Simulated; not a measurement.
# Si3N4 (P6_3/m): Mo_Si, q = 0

Wanted: the geometry of Mo_Si at charge 0 in Si3N4 (P6_3/m), and the states that it brings. We take a cell of 126 host atoms with 1 Si taken out and 1 Mo put in.

Main program and level: unnamed code; plane-wave PAW DFT, PBEsol; relaxation and single points of a defect supercell.

## 1. The starting structure

The cell holds 126 atoms: 53 Si, 72 N and 1 Mo. Its edges and angles: a = 13.206 Å, b = 13.206 Å, c = 8.731 Å, α = 90.0°, β = 90.0°, γ = 120.0°. It derives from Si3N4 (space group P6_3/m). Nearest the centre at fractional (0.353, 0.473, 0.583): Mo44 at 0.00 Å, N62 at 1.73 Å, N113 at 1.74 Å, N71 at 1.74 Å, N67 at 1.74 Å, Si86 at 2.91 Å, Si2 at 2.91 Å, Si56 at 3.00 Å.

The host's dielectric constants go in as inputs: (4.29, 4.29, 4.37) for the electrons alone, (8.29, 8.29, 8.25) with the ions, from a response run on this crystal (DFPT, PBEsol) at that run's own cell.

The cell's shortest repeat is 8.7 Å.

The total moment is held at 2 μB.

## 2. Relaxing the atoms, PBEsol

Random displacements of about 0.05 Å break the site symmetry at the start, so that the relaxation can reach a distorted minimum if there is one. Forces are taken at one point at (¼, ¼, ¼). The moment is locked at 2 μB to get this spin state; other moments, where tried, are runs of their own.

Contents of q0_M2.relax/input.yaml:

```yaml
crystal:
  lattice:
    - [11.43668588, 6.60297367, 0.0]
    - [-11.43668588, 6.60297367, 0.0]
    - [0.0, 0.0, 8.73076733]
  atoms:
    - { symbol: Si, position: [0.01950046, 0.80655545, 0.25] }
    - { symbol: Si, position: [0.3528338, 0.47322211, 0.25] }
    - { symbol: Si, position: [0.68616713, 0.13988878, 0.25] }
    - { symbol: Si, position: [0.21294502, 0.01950046, 0.08333333] }
    - { symbol: Si, position: [0.54627835, 0.68616713, 0.08333333] }
    - { symbol: Si, position: [0.87961168, 0.3528338, 0.08333333] }
    - { symbol: Si, position: [0.13988878, 0.45372165, 0.08333333] }
    - { symbol: Si, position: [0.47322211, 0.12038832, 0.08333333] }
    - { symbol: Si, position: [0.80655545, 0.78705498, 0.08333333] }
    - { symbol: Si, position: [0.19344455, 0.21294502, 0.25] }
    - { symbol: Si, position: [0.52677789, 0.87961168, 0.25] }
    - { symbol: Si, position: [0.86011122, 0.54627835, 0.25] }
    - { symbol: Si, position: [0.12038832, 0.6471662, 0.25] }
    - { symbol: Si, position: [0.45372165, 0.31383287, 0.25] }
    - { symbol: Si, position: [0.78705498, 0.98049954, 0.25] }
    - { symbol: Si, position: [0.31383287, 0.86011122, 0.08333333] }
    - { symbol: Si, position: [0.6471662, 0.52677789, 0.08333333] }
    - { symbol: Si, position: [0.98049954, 0.19344455, 0.08333333] }
    - { symbol: "N", position: [0.0, 0.66666667, 0.25] }
    - { symbol: "N", position: [0.33333333, 0.33333333, 0.25] }
    - { symbol: "N", position: [0.66666667, 0.0, 0.25] }
    - { symbol: "N", position: [0.0, 0.33333333, 0.08333333] }
    - { symbol: "N", position: [0.33333333, 0.0, 0.08333333] }
    - { symbol: "N", position: [0.66666667, 0.66666667, 0.08333333] }
    - { symbol: "N", position: [0.21345843, 0.45653274, 0.25] }
    - { symbol: "N", position: [0.54679176, 0.12319941, 0.25] }
    - { symbol: "N", position: [0.8801251, 0.78986608, 0.25] }
    - { symbol: "N", position: [0.09025902, 0.8801251, 0.08333333] }
    - { symbol: "N", position: [0.42359235, 0.54679176, 0.08333333] }
    - { symbol: "N", position: [0.75692569, 0.21345843, 0.08333333] }
    - { symbol: "N", position: [0.12319941, 0.57640765, 0.08333333] }
    - { symbol: "N", position: [0.45653274, 0.24307431, 0.08333333] }
    - { symbol: "N", position: [0.78986608, 0.90974098, 0.08333333] }
    - { symbol: "N", position: [0.21013392, 0.09025902, 0.25] }
    - { symbol: "N", position: [0.54346726, 0.75692569, 0.25] }
    - { symbol: "N", position: [0.87680059, 0.42359235, 0.25] }
    - { symbol: "N", position: [0.1198749, 0.21013392, 0.08333333] }
    - { symbol: "N", position: [0.45320824, 0.87680059, 0.08333333] }
    - { symbol: "N", position: [0.78654157, 0.54346726, 0.08333333] }
    - { symbol: "N", position: [0.24307431, 0.78654157, 0.25] }
    - { symbol: "N", position: [0.57640765, 0.45320824, 0.25] }
    - { symbol: "N", position: [0.90974098, 0.1198749, 0.25] }
    - { symbol: Si, position: [0.01950046, 0.80655545, 0.58333333] }
    - { symbol: Mo, position: [0.3528338, 0.47322211, 0.58333333], spin: 2.0 }
    - { symbol: Si, position: [0.68616713, 0.13988878, 0.58333333] }
    - { symbol: Si, position: [0.21294502, 0.01950046, 0.41666667] }
    - { symbol: Si, position: [0.54627835, 0.68616713, 0.41666667] }
    - { symbol: Si, position: [0.87961168, 0.3528338, 0.41666667] }
    - { symbol: Si, position: [0.13988878, 0.45372165, 0.41666667] }
    - { symbol: Si, position: [0.47322211, 0.12038832, 0.41666667] }
    - { symbol: Si, position: [0.80655545, 0.78705498, 0.41666667] }
    - { symbol: Si, position: [0.19344455, 0.21294502, 0.58333333] }
    - { symbol: Si, position: [0.52677789, 0.87961168, 0.58333333] }
    - { symbol: Si, position: [0.86011122, 0.54627835, 0.58333333] }
    - { symbol: Si, position: [0.12038832, 0.6471662, 0.58333333] }
    - { symbol: Si, position: [0.45372165, 0.31383287, 0.58333333] }
    - { symbol: Si, position: [0.78705498, 0.98049954, 0.58333333] }
    - { symbol: Si, position: [0.31383287, 0.86011122, 0.41666667] }
    - { symbol: Si, position: [0.6471662, 0.52677789, 0.41666667] }
    - { symbol: Si, position: [0.98049954, 0.19344455, 0.41666667] }
    - { symbol: "N", position: [0.0, 0.66666667, 0.58333333] }
    - { symbol: "N", position: [0.33333333, 0.33333333, 0.58333333] }
    - { symbol: "N", position: [0.66666667, 0.0, 0.58333333] }
    - { symbol: "N", position: [0.0, 0.33333333, 0.41666667] }
    - { symbol: "N", position: [0.33333333, 0.0, 0.41666667] }
    - { symbol: "N", position: [0.66666667, 0.66666667, 0.41666667] }
    - { symbol: "N", position: [0.21345843, 0.45653274, 0.58333333] }
    - { symbol: "N", position: [0.54679176, 0.12319941, 0.58333333] }
    - { symbol: "N", position: [0.8801251, 0.78986608, 0.58333333] }
    - { symbol: "N", position: [0.09025902, 0.8801251, 0.41666667] }
    - { symbol: "N", position: [0.42359235, 0.54679176, 0.41666667] }
    - { symbol: "N", position: [0.75692569, 0.21345843, 0.41666667] }
    - { symbol: "N", position: [0.12319941, 0.57640765, 0.41666667] }
    - { symbol: "N", position: [0.45653274, 0.24307431, 0.41666667] }
    - { symbol: "N", position: [0.78986608, 0.90974098, 0.41666667] }
    - { symbol: "N", position: [0.21013392, 0.09025902, 0.58333333] }
    - { symbol: "N", position: [0.54346726, 0.75692569, 0.58333333] }
    - { symbol: "N", position: [0.87680059, 0.42359235, 0.58333333] }
    - { symbol: "N", position: [0.1198749, 0.21013392, 0.41666667] }
    - { symbol: "N", position: [0.45320824, 0.87680059, 0.41666667] }
    - { symbol: "N", position: [0.78654157, 0.54346726, 0.41666667] }
    - { symbol: "N", position: [0.24307431, 0.78654157, 0.58333333] }
    - { symbol: "N", position: [0.57640765, 0.45320824, 0.58333333] }
    - { symbol: "N", position: [0.90974098, 0.1198749, 0.58333333] }
    - { symbol: Si, position: [0.01950046, 0.80655545, 0.91666667] }
    - { symbol: Si, position: [0.3528338, 0.47322211, 0.91666667] }
    - { symbol: Si, position: [0.68616713, 0.13988878, 0.91666667] }
    - { symbol: Si, position: [0.21294502, 0.01950046, 0.75] }
    - { symbol: Si, position: [0.54627835, 0.68616713, 0.75] }
    - { symbol: Si, position: [0.87961168, 0.3528338, 0.75] }
    - { symbol: Si, position: [0.13988878, 0.45372165, 0.75] }
    - { symbol: Si, position: [0.47322211, 0.12038832, 0.75] }
    - { symbol: Si, position: [0.80655545, 0.78705498, 0.75] }
    - { symbol: Si, position: [0.19344455, 0.21294502, 0.91666667] }
    - { symbol: Si, position: [0.52677789, 0.87961168, 0.91666667] }
    - { symbol: Si, position: [0.86011122, 0.54627835, 0.91666667] }
    - { symbol: Si, position: [0.12038832, 0.6471662, 0.91666667] }
    - { symbol: Si, position: [0.45372165, 0.31383287, 0.91666667] }
    - { symbol: Si, position: [0.78705498, 0.98049954, 0.91666667] }
    - { symbol: Si, position: [0.31383287, 0.86011122, 0.75] }
    - { symbol: Si, position: [0.6471662, 0.52677789, 0.75] }
    - { symbol: Si, position: [0.98049954, 0.19344455, 0.75] }
    - { symbol: "N", position: [0.0, 0.66666667, 0.91666667] }
    - { symbol: "N", position: [0.33333333, 0.33333333, 0.91666667] }
    - { symbol: "N", position: [0.66666667, 0.0, 0.91666667] }
    - { symbol: "N", position: [0.0, 0.33333333, 0.75] }
    - { symbol: "N", position: [0.33333333, 0.0, 0.75] }
    - { symbol: "N", position: [0.66666667, 0.66666667, 0.75] }
    - { symbol: "N", position: [0.21345843, 0.45653274, 0.91666667] }
    - { symbol: "N", position: [0.54679176, 0.12319941, 0.91666667] }
    - { symbol: "N", position: [0.8801251, 0.78986608, 0.91666667] }
    - { symbol: "N", position: [0.09025902, 0.8801251, 0.75] }
    - { symbol: "N", position: [0.42359235, 0.54679176, 0.75] }
    - { symbol: "N", position: [0.75692569, 0.21345843, 0.75] }
    - { symbol: "N", position: [0.12319941, 0.57640765, 0.75] }
    - { symbol: "N", position: [0.45653274, 0.24307431, 0.75] }
    - { symbol: "N", position: [0.78986608, 0.90974098, 0.75] }
    - { symbol: "N", position: [0.21013392, 0.09025902, 0.91666667] }
    - { symbol: "N", position: [0.54346726, 0.75692569, 0.91666667] }
    - { symbol: "N", position: [0.87680059, 0.42359235, 0.91666667] }
    - { symbol: "N", position: [0.1198749, 0.21013392, 0.75] }
    - { symbol: "N", position: [0.45320824, 0.87680059, 0.75] }
    - { symbol: "N", position: [0.78654157, 0.54346726, 0.75] }
    - { symbol: "N", position: [0.24307431, 0.78654157, 0.91666667] }
    - { symbol: "N", position: [0.57640765, 0.45320824, 0.91666667] }
    - { symbol: "N", position: [0.90974098, 0.1198749, 0.91666667] }
  host:
    repeats: [1, 1, 3]
    atoms:
      - { symbol: Si, position: [0.01950046, 0.80655545, 0.75] }
      - { symbol: Si, position: [0.3528338, 0.47322211, 0.75] }
      # ... 40 more atoms of the perfect host
basis:
  ecutwfc: 420
  xc_grid: 2
hamiltonian:
  xc: pbesol
  pseudopotentials: { kind: paw, paw: { folder: soft_1 }, xc_functional: pbe }
kpoints:
  mp_grid: { grid: [1, 1, 1], shift: [0.25, 0.25, 0.25] }
magnetization:
  spin_polarized: true
  initial_magnetization: 2
  spin_locking: { lock_magnetization: hard }
scf:
  occupations: { method: fixed }
  max_iter: 80
output:
  forces: true
  charged_corrections:
    epsilon: [4.29, 4.29, 4.37]
    static_epsilon: [8.29, 8.29, 8.25]
    defect_position: [0.352834, 0.473222, 0.583333]
relax:
  f_tol: 0.02
  max_steps: 80
  random_displacement: { amplitude: 0.05, seed: 1934 }
checkpoint:
  write: "../q0_M2.relax.run"
  compress: false
  write_wavefunctions: true
  write_every: 100000
```

Started as:

```
dft run input.yaml --threads 4 --pin off --max-ram 15073MiB --backend cpu --events-out ev --progress --plain --runs-dir out
```

Numbers of over 12 decimals in the logs are rounded to 6 here.

Log:

```text
[... repeated set-up lines and file paths are left out, and long positions are rounded to six places ...]
Engine: dft, x86_64-unknown-linux-gnu
Pseudopotentials: kind: paw
Pseudopotential: Si, paw, valence charge 4, recommended cutoff 420 eV (normal), soft_1/Si.paw
Pseudopotential: N, paw, valence charge 5, recommended cutoff 420 eV (normal), soft_1/N.paw
Pseudopotential: Mo, paw, valence charge 14, recommended cutoff 420 eV (normal), soft_1/Mo.paw
Functional definition: PBEsol
  exchange = pbesol_x
  correlation = pbesol_c
Crystal: 126 atoms, lattice volume = 1318.628 Å³
Basis set: ecut = 420 eV, 25805 PW (Γ), exchange–correlation on 180×180×120 points (8 copies of the dense FFT grid, shifted against one another)
Bands: 420, of which v1, the nominal top of the filled ones, is band 293 counted from 1 (292 counted from 0)
Symmetry: 1 space group operations
k-points: 1
Non-local potential: Si, projectors of the file, l = 0: 2, l = 1: 2, l = 2: 1
Non-local potential: N, projectors of the file, l = 0: 2, l = 1: 2, l = 2: 1
Non-local potential: Mo, projectors of the file, l = 0: 3, l = 1: 2, l = 2: 2, l = 3: 1
PAW form: soft (Blöchl's): semilocal exchange-correlation on the pseudo side does not see the compensation charge
PAW frozen core: Si, regenerated for the run's functional, and the local potential with it (the file was generated under x = pbe(κ = 0.804, μ = 0.219515), c = pbe(β = 0.066725))
PAW frozen core: N, regenerated for the run's functional, and the local potential with it (the file was generated under x = pbe(κ = 0.804, μ = 0.219515), c = pbe(β = 0.066725))
PAW frozen core: Mo, regenerated for the run's functional, and the local potential with it (the file was generated under x = pbe(κ = 0.804, μ = 0.219515), c = pbe(β = 0.066725))
PAW one-centre angular grid: Si, 110 points (default); XC on 64 Gauss nodes
PAW one-centre angular grid: N, 110 points (default); XC on 64 Gauss nodes
PAW one-centre angular grid: Mo, 590 points (default); XC on 64 Gauss nodes
Initial density: superposition of atomic densities (chi_scale 0.1, normalization cell, long waves kept (reshape's long-wave potential 0.10 eV rms))
Starting moments: Σ|m| = 2 μB on 1 of 126 sites
Initial wavefunctions: pseudopotential atomic-orbital guess
Functional: x = pbesol(κ = 0.804, μ = 0.123457), c = pbesol(β = 0.046)
SCF iter   1: F=—  HF=-65324.007360 eV  |F-HF|=—  |Δ(HF+E_count)|=         —  Δρ=7.48e-2 (↑7.48e-2 ↓7.45e-2)  dr2=3.06e2  dr2_m=5.52e-1  M=2.000 μB ∫|m|=2.050 μB  β_m=0.30  ethr=3.10e-3  ⟨swp⟩=6.0  Hψ=3331  notcnv=0  defer=245
preconditioner: auto → Resta (q_TF=auto, 2.383 Å⁻¹)  ε∞=3.6  [insulator: Δε(μ)=0.806 eV  Ē_g=15.265 eV  n_scr=282 (ndim 8)  ℏωp=24.6 eV  f_vac=0.011  ε∞_Penn≈3.6]
spin=Collinear: Resta preconditioning applied to the charge; magnetization (m = ρ↑ − ρ↓) channel mixes plain (no charge-response kernel on spin).
SCF iter   2: F=—  HF=-65250.072602 eV  |F-HF|=—  |Δ(HF+E_count)|=    7.39e1  Δρ=3.83e-2 (↑3.82e-2 ↓3.83e-2)  dr2=7.73e1  dr2_m=2.89e-1  M=2.000 μB ∫|m|=2.058 μB  β_m=0.44  ethr=3.10e-3  ⟨swp⟩=3.0  Hψ=1444  notcnv=0  defer=250
SCF iter   3: F=—  HF=-65228.307559 eV  |F-HF|=—  |Δ(HF+E_count)|=    2.18e1  Δρ=1.42e-2 (↑1.41e-2 ↓1.42e-2)  dr2=5.26e0  dr2_m=5.84e-2  M=2.000 μB ∫|m|=2.113 μB  β_m=0.69  ethr=3.10e-3  ⟨swp⟩=3.0  Hψ=1306  notcnv=0  defer=250
SCF iter   4: F=—  HF=-65227.487979 eV  |F-HF|=—  |Δ(HF+E_count)|=   8.20e-1  Δρ=2.35e-3 (↑2.35e-3 ↓2.32e-3)  dr2=3.99e-1  dr2_m=1.08e-3  M=2.000 μB ∫|m|=2.146 μB  β_m=0.62  ethr=8.97e-4  ⟨swp⟩=3.0  Hψ=1019  notcnv=0  defer=250
SCF iter   5: F=—  HF=-65227.454379 eV  |F-HF|=—  |Δ(HF+E_count)|=   3.36e-2  Δρ=8.41e-4 (↑7.76e-4 ↓8.41e-4)  dr2=4.33e-2  dr2_m=6.88e-5  M=2.000 μB ∫|m|=2.081 μB  β_m=0.81  ethr=6.81e-5  ⟨swp⟩=4.0  Hψ=1324  notcnv=0  defer=250
SCF iter   6: F=—  HF=-65227.476653 eV  |F-HF|=—  |Δ(HF+E_count)|=   2.23e-2  Δρ=3.50e-4 (↑3.46e-4 ↓3.50e-4)  dr2=8.55e-3  dr2_m=1.61e-5  M=2.000 μB ∫|m|=2.074 μB  β_m=0.90  ethr=7.38e-6  ⟨swp⟩=3.0  Hψ=1188  notcnv=0  defer=250
SCF iter   7: F=—  HF=-65227.483426 eV  |F-HF|=—  |Δ(HF+E_count)|=   6.77e-3  Δρ=1.86e-4 (↑1.86e-4 ↓1.73e-4)  dr2=2.10e-3  dr2_m=6.01e-6  M=2.000 μB ∫|m|=2.073 μB  β_m=0.81  ethr=1.46e-6  ⟨swp⟩=2.0  Hψ=1300  notcnv=0  defer=250
SCF iter   8: F=—  HF=-65227.483776 eV  |F-HF|=—  |Δ(HF+E_count)|=   3.50e-4  Δρ=5.72e-5 (↑5.72e-5 ↓5.61e-5)  dr2=2.37e-4  dr2_m=1.21e-6  M=2.000 μB ∫|m|=2.072 μB  β_m=0.88  ethr=3.58e-7  ⟨swp⟩=2.5  Hψ=1184  notcnv=0  defer=250
SCF iter   9: F=—  HF=-65227.484110 eV  |F-HF|=—  |Δ(HF+E_count)|=   3.34e-4  Δρ=2.26e-5 (↑2.26e-5 ↓2.22e-5)  dr2=3.30e-5  dr2_m=3.77e-8  M=2.000 μB ∫|m|=2.072 μB  β_m=0.84  ethr=4.04e-8  ⟨swp⟩=2.5  Hψ=1129  notcnv=0  defer=250
SCF iter  10: F=-65227.484138 eV  HF=-65227.484138 eV  |F-HF|=8.00e-7  |Δ(HF+E_count)|=   2.85e-5  Δρ=9.90e-6 (↑9.90e-6 ↓9.48e-6)  dr2=5.46e-6  dr2_m=2.58e-8  M=2.000 μB ∫|m|=2.072 μB  ethr=1.71e-9  ⟨swp⟩=4.5  Hψ=2408  notcnv=0
SCF 1 converged in 10 iterations: F = -65227.484138 eV  dr2 = 5.46e-6
  greatest PAW one-centre occupation: 0.999 electrons in one spin orbital (limit 2), on the Mo atom at site 43 (counted from 0), in its partial waves of l = 0
relax step   1: F+E_penalty+E_count = -65227.48413770 eV  Δ(F+E_penalty+E_count) = +0.000e0 eV  max|allowed force component| = 9.039e0 eV/Å  Δτ_max = 0.0000 Å  (10 SCF iters, dr2 threshold 1.00e-5 eV, accepted)
[...]
relax step   2: F+E_penalty+E_count = -65233.37126767 eV  Δ(F+E_penalty+E_count) = -5.887e0 eV  max|allowed force component| = 2.895e0 eV/Å  Δτ_max = 0.1561 Å  (6 SCF iters, dr2 threshold 1.00e-4 eV, accepted)
relax step   3: F+E_penalty+E_count = -65235.46196153 eV  Δ(F+E_penalty+E_count) = -2.091e0 eV  max|allowed force component| = 1.142e0 eV/Å  Δτ_max = 0.2000 Å  (6 SCF iters, dr2 threshold 1.00e-4 eV, accepted)
relax step   4: F+E_penalty+E_count = -65235.65963720 eV  Δ(F+E_penalty+E_count) = -1.977e-1 eV  max|allowed force component| = 6.024e-1 eV/Å  Δτ_max = 0.0651 Å  (5 SCF iters, dr2 threshold 1.00e-4 eV, accepted)
relax step   5: F+E_penalty+E_count = -65235.67606642 eV  Δ(F+E_penalty+E_count) = -1.643e-2 eV  max|allowed force component| = 2.080e-1 eV/Å  Δτ_max = 0.0271 Å  (5 SCF iters, dr2 threshold 5.65e-5 eV, accepted)
relax step   6: F+E_penalty+E_count = -65235.68081048 eV  Δ(F+E_penalty+E_count) = -4.744e-3 eV  max|allowed force component| = 8.592e-2 eV/Å  Δτ_max = 0.0187 Å  (6 SCF iters, dr2 threshold 5.16e-6 eV, accepted)
relax step   7: F+E_penalty+E_count = -65235.68190906 eV  Δ(F+E_penalty+E_count) = -1.099e-3 eV  max|allowed force component| = 9.616e-3 eV/Å  Δτ_max = 0.0110 Å  (6 SCF iters, dr2 threshold 8.80e-7 eV, accepted)
[...]
relax step   8: F+E_penalty+E_count = -65235.68190913 eV  Δ(F+E_penalty+E_count) = -6.827e-8 eV  max|allowed force component| = 9.550e-3 eV/Å  Δτ_max = 0.0000 Å  (2 SCF iters, accepted)
NSCF: frozen V_eff on 1 k-points
the band table was solved once a step of the walk had ended and its energy, with any forces and stress, was formed, with the checks that follow a solve (4446 applications of the Hamiltonian). They found nothing against the state; [...]
SCF converged after 2 iterations
Magnetization: 2.0000 μB (294.0000 up, 292.0000 down)
Absolute magnetization: 2.1143 μB (∫|ρ↑−ρ↓|, with the PAW one-centre terms)
Spin contamination: 0.0066 ħ² per cell (⟨S²⟩ above its minimum at these occupations)
Per-site moments (μB) at R_I (Å): [(2.9979960034576845e-5, 0.712858), (0.00465424, 0.697711), (2.620330005277087e-5, 0.711538), [... 123 left out ...]
Free energy (F): -65235.681909 eV
Harris-Foulkes:  -65235.681909 eV  (|F-HF|=1.50e-8)
Internal energy: -65235.681909 eV  (E = F + TS)
E sigma→0 (E₀):  -65235.681909 eV
Fermi energy:    9.972883 (↑ 9.972883, ↓ 8.023965) eV
--- Per-component energies (eV) ---
  E_band       = 327.427126
  E_kinetic    = 12340.528643
  E_local      = -19962.380641  (includes V_loc(G=0)·N_el)
  E_nonlocal   = 3805.800746
  E_hartree    = 7103.859703
  E_xc         = -7494.934548
  E_vxc        = -8304.989631  (∫ρ·V_xc dr)
  E_paw        = -38453.319278  (= ΣΔE_a)
  E_vpaw       = -1759.314936  (= ΣTr[D̂ρ^β])
  E_aug_tail   = 0.064667  (compensation charges beyond the density's cutoff)
  E_ewald      = -22579.206332
  E_core_change = 3.905132  (= ΣΔE_core)
  E_smearing   = -0.000000  (= −TS)
  E_closure    = -0.000000  (closes the sum)
  Σ components = -65235.681909   (vs F -65235.681909, Δ=0.00e0)
--- Forces (eV/Å), atoms counted from 1 ---
  atom   1  Si    -0.00033651     0.00116046     0.00013818
  atom   2  Si    -0.00049935     0.00229142    -0.00570992
  [... 41 atoms left out ...]
  atom  44  Mo    -0.00112904     0.00176703    -0.00013199
  [... 7 atoms left out ...]
  atom  52  Si     0.00162498    -0.00273833    -0.00017148
  [... 3 atoms left out ...]
  atom  56  Si     0.00188587    -0.00367175    -0.00071499
  [... 5 atoms left out ...]
  atom  62  N     -0.00096171     0.00954963    -0.00056678
  [... 4 atoms left out ...]
  atom  67  N     -0.00326448     0.00811953    -0.00046647
  [... 3 atoms left out ...]
  atom  71  N     -0.00371474     0.00394194    -0.00078572
  [... 14 atoms left out ...]
  atom  86  Si    -0.00025944     0.00212650     0.00512575
  [... 2 atoms left out ...]
  atom  89  Si    -0.00293570    -0.00791942     0.00046106
  [... 23 atoms left out ...]
  atom 113  N     -0.00402726     0.00443980     0.00221588
  [... 13 atoms left out ...]
  max |Σ_I F_I| component: 5.02e-5 eV/Å
--- Band table (eV) ---
  k-point 0 ↑: bands = ["-52.2042", "-26.6379", "-26.5616", "-26.3604", [... 412 left out ...] "17.2594", "17.2813", "17.3063", "17.3441"]
  k-point 0 ↓: bands = ["-51.2776", "-25.8304", "-25.6241", "-25.1012", [... 412 left out ...] "17.2669", "17.2892", "17.3140", "17.3545"]
--- Relaxed structure (8 steps of the walk, 8 accepted, 0 SCFs on fresh bases) ---
  F+E_penalty+E_count = -65235.68190913 eV   max|allowed force component| = 9.550e-3 eV/Å
  atoms:
    - { symbol: Si, position: [0.018877, 0.805005, 0.249045] }
    - { symbol: Si, position: [0.350983, 0.475012, 0.244967] }
    [... 41 atoms left out ...]
    - { symbol: Mo, position: [0.372608, 0.470946, 0.583242] }
    [... 7 atoms left out ...]
    - { symbol: Si, position: [0.185527, 0.201979, 0.583251] }
    [... 3 atoms left out ...]
    - { symbol: Si, position: [0.455810, 0.306932, 0.583237] }
    [... 5 atoms left out ...]
    - { symbol: N, position: [0.328785, 0.310931, 0.583290] }
    [... 4 atoms left out ...]
    - { symbol: N, position: [0.212847, 0.455995, 0.583267] }
    [... 3 atoms left out ...]
    - { symbol: N, position: [0.429161, 0.558659, 0.394974] }
    [... 14 atoms left out ...]
    - { symbol: Si, position: [0.350971, 0.475025, 0.921544] }
    [... 2 atoms left out ...]
    - { symbol: Si, position: [0.551711, 0.692987, 0.753533] }
    [... 23 atoms left out ...]
    - { symbol: N, position: [0.429083, 0.558688, 0.771507] }
    [... 13 atoms left out ...]
```

Run time: 8.8 min. Hardware: 4 threads of Intel Xeon Platinum 8259CL at 2.50GHz (Skylake/Cascade Lake), shared host; peak memory 5.7 GiB; 31 min of CPU time.

(Part 1 of 2 ends here.)

[Logs are printed without paths, hosts, clocks, repeated set-up lines and the standing remarks that a program may print on its own settings, such as how far it seeks lower states.]

[Hosts, paths, dates, database ids (printed as entryN), source tags and the programs' standing remarks are cut or masked in the printed files.]

[A defect's name tells the site on which it was built; relaxed atoms can leave that site.]

[For some hosts the program warned that the k-mesh of the response run may be too coarse for force constants and the static dielectric constant; such warnings are not shown here.]
